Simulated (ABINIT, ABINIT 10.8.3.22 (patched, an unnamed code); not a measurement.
# How the form of the self-energy moves the gap of BeSe (F-43m)

Aim: compare treatments of exchange, screening and correlation for the gap of BeSe (F-43m).

Main program and level: ABINIT 10.8.3.22 (patched build); PBE and many-body steps on it, plane waves.

This is a report of a sequence of runs, with most program output left out.

The database entry behind the starting cell differs from later determinations by our own check (about 1.3 % short), so it need not match the best structure at ambient conditions.

### 1. Starting point

It takes space group F-43m (No. 216, cubic). The conventional cell has a = 5.070 Å, b = 5.070 Å, c = 5.070 Å, α = 90.00°, β = 90.00°, γ = 90.00°. Nearest to Be lie 4 Se at 2.20 Å. Nearest to Se lie 4 Be at 2.20 Å. Farther neighbours and most contacts between anions are not listed.

The cell and positions come from the Crystallography Open Database and are kept as given unless a step says otherwise.

### 2. Empty states on the mesh, 4×4×4 mesh, 91 bands

This step: ABINIT 10.8.3.22 (patched build); DFT, PBE, plane waves, norm-conserving pseudopotentials.

The sums over transitions need many empty states on a uniform mesh; this step solves for them.

run.abi

```
acell 3*1.0 Angstrom
rprim 
  -0.000000000000 2.535000000000 2.535000000000
  2.535000000000 0.000000000000 2.535000000000
  2.535000000000 2.535000000000 -0.000000000000
ntypat 2
znucl 4 34
natom 2
typat 1 2
xred 
  0.000000000000 0.000000000000 0.000000000000
  0.250000000000 0.250000000000 0.250000000000
pp_dirpath "pseudos"
pseudos "Be.upf, Se.upf"
ecut 39
ngkpt 4 4 4
nshiftk 1
shiftk 0 0 0
kptopt 1
chksymbreak 0
iscf -2
irdden 1
istwfk *1
nband 91
nbdbuf 8
tolwfr 1e-09
nstep 60
prtvol 0
indata_prefix "in"
outdata_prefix "out"
tmpdata_prefix "tmp"
```

Launch:

```bash
abinit run.abi > log
```

Run time: 47 s. Hardware: 1 MPI rank of Arm Neoverse V1, shared host; peak memory 0.09 GiB.

This step gave:

```yaml
gap: 2.536 eV
k_of_the_valence_top: 0, 0, 0
k_of_the_conduction_bottom: 0.5, 0.5, 0
least_direct_gap: 4.698 eV
k_points_computed: 8
lowest_point_of_the_top_converged_band_above_the_valence_top: 89.3829 eV
```

On this mesh the gap is 2.536 eV.

The density comes from a self-consistent run that is not shown.

### 3. Screening, 4×4×4 mesh, 40 bands, screening to 114.3 eV

The RPA dielectric matrix is built and inverted for each q.

This step: RPA screening on PBE, plane waves, norm-conserving pseudopotentials.

run.abi: that of step 2 with these lines changed.

```diff
@@ -20,10 +20,11 @@
 chksymbreak 0
-iscf -2
-irdden 1
 istwfk *1
-nband 91
-nbdbuf 8
-tolwfr 1e-09
-nstep 60
-prtvol 0
+occopt 1
+irdwfk 1
+optdriver 3
+nband 40
+ecuteps 4.2
+inclvkb 2
+awtr 1
+symchi 1
 indata_prefix "in"
```

Launch:

```bash
abinit run.abi > log
```

Wall time 15 s (1 MPI rank); peak memory 0.16 GiB.

Numbers from this step:

```
ε∞ with local fields, on this mesh, along the program's q direction : 6.896
the same without local fields                                       : 7.875
plasma frequency                                                    : 29.09 eV
plane waves in the screening matrix                                 : 89
```

Local fields lower ε∞ by 12 %. On a Γ-centred mesh this coarse the value itself is usually too large, while a short band sum pulls it down.

### 4. G0W0, Godby-Needs plasmon pole

The self-energy is evaluated for the states that the input lists, and the levels follow from it, in one-shot runs by the linearised quasiparticle equation.

This step: G0W0 on PBE, plane waves, norm-conserving pseudopotentials.

run.abi: that of step 3 with these lines changed.

```diff
@@ -23,8 +23,17 @@
 irdwfk 1
-optdriver 3
+optdriver 4
 nband 40
+gwcalctyp 0
+ecutsigx 39
+symsigma 1
+nkptgw 2
+kptgw 
+  0.0000000000 0.0000000000 0.0000000000
+  0.5000000000 0.5000000000 0.0000000000
+bdgw 
+  8 14
+  9 12
 ecuteps 4.2
-inclvkb 2
-awtr 1
-symchi 1
+irdscr 1
+ppmodel 1
 indata_prefix "in"
```

Launch:

```bash
abinit run.abi > log
```

Wall time 5.1 s (1 MPI rank); peak memory 0.18 GiB.

Numbers from this step:

| Property | Result |
| --- | --- |
| G0W0 gap on the points computed | 4.212 eV |
| starting gap on the mesh | 2.536 eV |
| k of the valence top | 0, 0, 0 |
| k of the conduction bottom | 0.5, 0.5, 0 |
| Z at the valence top | 0.813 |
| Z at the conduction bottom | 0.829 |
| least direct G0W0 gap on the computed points | 6.422 eV |

The gap on the mesh goes from 2.54 eV to 4.21 eV, a correction of +1.68 eV.

### 5. G0W0, Hybertsen-Louie plasmon pole

run.abi: that of step 4 with these lines changed.

```diff
@@ -37,3 +37,3 @@
 irdscr 1
-ppmodel 1
+ppmodel 2
 indata_prefix "in"
```

Launch:

```bash
abinit run.abi > log
```

Run time: 5.4 s. Hardware: 1 MPI rank; peak memory 0.18 GiB.

This step gave:

```
G0W0 gap on the points computed              : 4.177 eV
starting gap on the mesh                     : 2.536 eV
k of the valence top                         : 0, 0, 0
k of the conduction bottom                   : 0.5, 0.5, 0
Z at the valence top                         : 0.869
Z at the conduction bottom                   : 0.877
least direct G0W0 gap on the computed points : 6.405 eV
```

Against G0W0 in ABINIT (4×4×4 mesh, 40 bands, screening to 114.3 eV, Godby-Needs plasmon pole), the gap moves by −0.035 eV.

### 6. G0W0, von der Linden-Horsch plasmon pole

run.abi: that of step 5 with these lines changed.

```diff
@@ -37,3 +37,3 @@
 irdscr 1
-ppmodel 2
+ppmodel 3
 indata_prefix "in"
```

Launch:

```bash
abinit run.abi > log
```

It took 3.9 s on 1 MPI rank; peak memory 0.18 GiB.

This step gave:

```
G0W0 gap on the points computed              : 4.194 eV
starting gap on the mesh                     : 2.536 eV
k of the valence top                         : 0, 0, 0
k of the conduction bottom                   : 0.5, 0.5, 0
least direct G0W0 gap on the computed points : 6.534 eV
```

Against G0W0 in ABINIT (4×4×4 mesh, 40 bands, screening to 114.3 eV, Godby-Needs plasmon pole), the gap moves by −0.018 eV.

### 7. One-shot COHSEX

This step: one-shot COHSEX on PBE, plane waves, norm-conserving pseudopotentials.

run.abi: that of step 6 with these lines changed.

```diff
@@ -25,3 +25,3 @@
 nband 40
-gwcalctyp 0
+gwcalctyp 7
 ecutsigx 39
@@ -37,3 +37,2 @@
 irdscr 1
-ppmodel 3
 indata_prefix "in"
```

Launch:

```bash
abinit run.abi > log
```

It took 3.1 s on 1 MPI rank; peak memory 0.18 GiB.

Numbers from this step:

- quasiparticle gap on the points computed: 4.692 eV
- starting gap on the mesh: 2.536 eV
- k of the valence top: 0, 0, 0
- k of the conduction bottom: 0.5, 0.5, 0
- least direct quasiparticle gap on the computed points: 6.916 eV

Against G0W0 in ABINIT (4×4×4 mesh, 40 bands, screening to 114.3 eV, Godby-Needs plasmon pole), the gap moves by +0.480 eV.

### 8. One-shot Hartree-Fock

This step: one-shot Hartree-Fock on PBE, plane waves, norm-conserving pseudopotentials.

run.abi: that of step 7 with these lines changed.

```diff
@@ -24,4 +24,4 @@
 optdriver 4
-nband 40
-gwcalctyp 7
+nband 14
+gwcalctyp 5
 ecutsigx 39
@@ -35,4 +35,4 @@
   9 12
-ecuteps 4.2
-irdscr 1
+ixc_sigma 40
+fftgw 31
 indata_prefix "in"
```

Launch:

```bash
abinit run.abi > log
```

Elapsed: 2.8 s, on 1 MPI rank; peak memory 0.17 GiB.

This step gave:

```yaml
quasiparticle_gap_on_the_points_computed: 10.39 eV
starting_gap_on_the_mesh: 2.536 eV
k_of_the_valence_top: 0, 0, 0
k_of_the_conduction_bottom: 0.5, 0.5, 0
least_direct_quasiparticle_gap_on_the_computed_points: 13.00 eV
```

Against G0W0 in ABINIT (4×4×4 mesh, 40 bands, screening to 114.3 eV, Godby-Needs plasmon pole), the gap moves by +6.177 eV.

### 9. Screening, 4×4×4 mesh, 40 bands, screening to 114.3 eV

This step: RPA screening on PBE, plane waves, norm-conserving pseudopotentials.

run.abi: that of step 8 with these lines changed.

```diff
@@ -23,16 +23,14 @@
 irdwfk 1
-optdriver 4
-nband 14
-gwcalctyp 5
-ecutsigx 39
-symsigma 1
-nkptgw 2
-kptgw 
-  0.0000000000 0.0000000000 0.0000000000
-  0.5000000000 0.5000000000 0.0000000000
-bdgw 
-  8 14
-  9 12
-ixc_sigma 40
-fftgw 31
+optdriver 3
+nband 40
+ecuteps 4.2
+inclvkb 2
+awtr 1
+symchi 1
+gwcalctyp 2
+nfreqre 16
+freqremax 40 eV
+nfreqim 8
+spmeth 1
+nomegasf 120
 indata_prefix "in"
```

Launch:

```bash
abinit run.abi > log
```

It took 18 s on 1 MPI rank; peak memory 0.17 GiB.

Numbers from this step:

```yaml
eps_infinity_with_local_fields_on_this_mesh_along_the_program_s_q_direction: 6.978
the_same_without_local_fields: 7.977
plasma_frequency: 29.09 eV
plane_waves_in_the_screening_matrix: 89
```

### 10. G0W0, contour deformation

This step: G0W0 on PBE, plane waves, norm-conserving pseudopotentials.

run.abi: that of step 9 with these lines changed.

```diff
@@ -23,14 +23,16 @@
 irdwfk 1
-optdriver 3
+optdriver 4
 nband 40
+gwcalctyp 2
+ecutsigx 39
+symsigma 1
+nkptgw 2
+kptgw 
+  0.0000000000 0.0000000000 0.0000000000
+  0.5000000000 0.5000000000 0.0000000000
+bdgw 
+  8 14
+  9 12
 ecuteps 4.2
-inclvkb 2
-awtr 1
-symchi 1
-gwcalctyp 2
-nfreqre 16
-freqremax 40 eV
-nfreqim 8
-spmeth 1
-nomegasf 120
+irdscr 1
 indata_prefix "in"
```

Launch:

```bash
abinit run.abi > log
```

It took 4.7 s on 1 MPI rank; peak memory 0.2 GiB.

This step gave:

```
G0W0 gap on the points computed              : 4.214 eV
starting gap on the mesh                     : 2.536 eV
k of the valence top                         : 0, 0, 0
k of the conduction bottom                   : 0.5, 0.5, 0
least direct G0W0 gap on the computed points : 6.397 eV
```

Against G0W0 in ABINIT (4×4×4 mesh, 40 bands, screening to 114.3 eV, Godby-Needs plasmon pole), the gap moves by +0.002 eV.

### 11. The runs together

Times are wall times on 1 MPI rank of Arm Neoverse V1, shared host, good to a factor of about two. A run's time includes the screening step that it read.

| run | mesh | bands | screening cutoff (eV) | DFT gap (eV) | gap on the mesh (eV) | direct (eV) | ε∞ used | time |
| --- | --- | --- | --- | --- | --- | --- | --- | --- |
| G0W0, Godby-Needs plasmon pole | 4×4×4 | 40 | 114.3 | 2.536 | 4.212 | 6.422 | 6.90 | 20 s |
| G0W0, Hybertsen-Louie plasmon pole | 4×4×4 | 40 | 114.3 | 2.536 | 4.177 | 6.405 | 6.90 | 20 s |
| G0W0, von der Linden-Horsch plasmon pole | 4×4×4 | 40 | 114.3 | 2.536 | 4.194 | 6.534 | 6.90 | 18 s |
| one-shot COHSEX | 4×4×4 | 40 | 114.3 | 2.536 | 4.692 | 6.916 | 6.90 | 18 s |
| one-shot Hartree-Fock | 4×4×4 | - | - | 2.536 | 10.389 | 13.002 | - | 2.8 s |
| G0W0, contour deformation | 4×4×4 | 40 | 114.3 | 2.536 | 4.214 | 6.397 | 6.98 | 23 s |

### 12. Results

```
G0W0, Godby-Needs plasmon pole           : 4.212 eV
G0W0, Hybertsen-Louie plasmon pole       : 4.177 eV
G0W0, von der Linden-Horsch plasmon pole : 4.194 eV
one-shot COHSEX                          : 4.692 eV
one-shot Hartree-Fock                    : 10.389 eV
G0W0, contour deformation                : 4.214 eV
known limits                             : not at the basis limit; exchange with frozen shells missing; no spin-orbit coupling; coarse k mesh
```

What this shows: G0W0, Hybertsen-Louie plasmon pole: −0.035 eV against G0W0, Godby-Needs plasmon pole. G0W0, von der Linden-Horsch plasmon pole: −0.018 eV against G0W0, Godby-Needs plasmon pole. One-shot COHSEX: +0.480 eV against G0W0, Godby-Needs plasmon pole. One-shot Hartree-Fock: +6.177 eV against G0W0, Godby-Needs plasmon pole. G0W0, contour deformation: +0.002 eV against G0W0, Godby-Needs plasmon pole. Bare exchange alone opens the gap to 10.39 eV; against G0W0, correlation takes back 6.18 eV. Static COHSEX lies above G0W0: it lacks the factor Z and overstates the Coulomb hole of the filled states. Bands and cutoff are finite, so the gap is not at the basis limit. The miss can reach some tenths of an eV and take either sign; the mesh is an error of its own. In the G0W0 runs levels were corrected at 2 k points alone, so a gap called «on the mesh» is the least over those, and an edge elsewhere would be missed. The 4×4×4 mesh is coarse for this cell, which bears on the long-range parts of exchange and screening. The norm-conserving file of at least one element keeps a d shell over frozen s and p shells of the same row. Exchange with those shells is missing from the self-energy, an error of 0.3 to 0.9 eV in cases checked, whose sign depends on which edge lies on those atoms. The many-body steps are scalar-relativistic: spin-orbit coupling is not in them.

[Paths, hosts, dates, memory and timing lines, banners, echoed tables and standing remarks are left out of the program output.]

[Logs are printed without paths, hosts, clocks, repeated set-up lines and the standing remarks that a program may print on its own settings, such as how far it seeks lower states.]

[Runs of the session that timed out or met a known fault of the program may be left out.]

[Hosts, paths, dates, database ids (printed as entryN), source tags and the programs' standing remarks are cut or masked in the printed files.]

[G0W0 gaps are taken among the corrected bands and points alone; a level outside them can change the order at an edge.]

[Where the unnamed code stands beside ABINIT at settings called matched, ABINIT's density can come from a denser mesh and the files from another edition; pairs whose starting gaps differed by over 0.03 eV were left out, so agreement reads better than it is.]
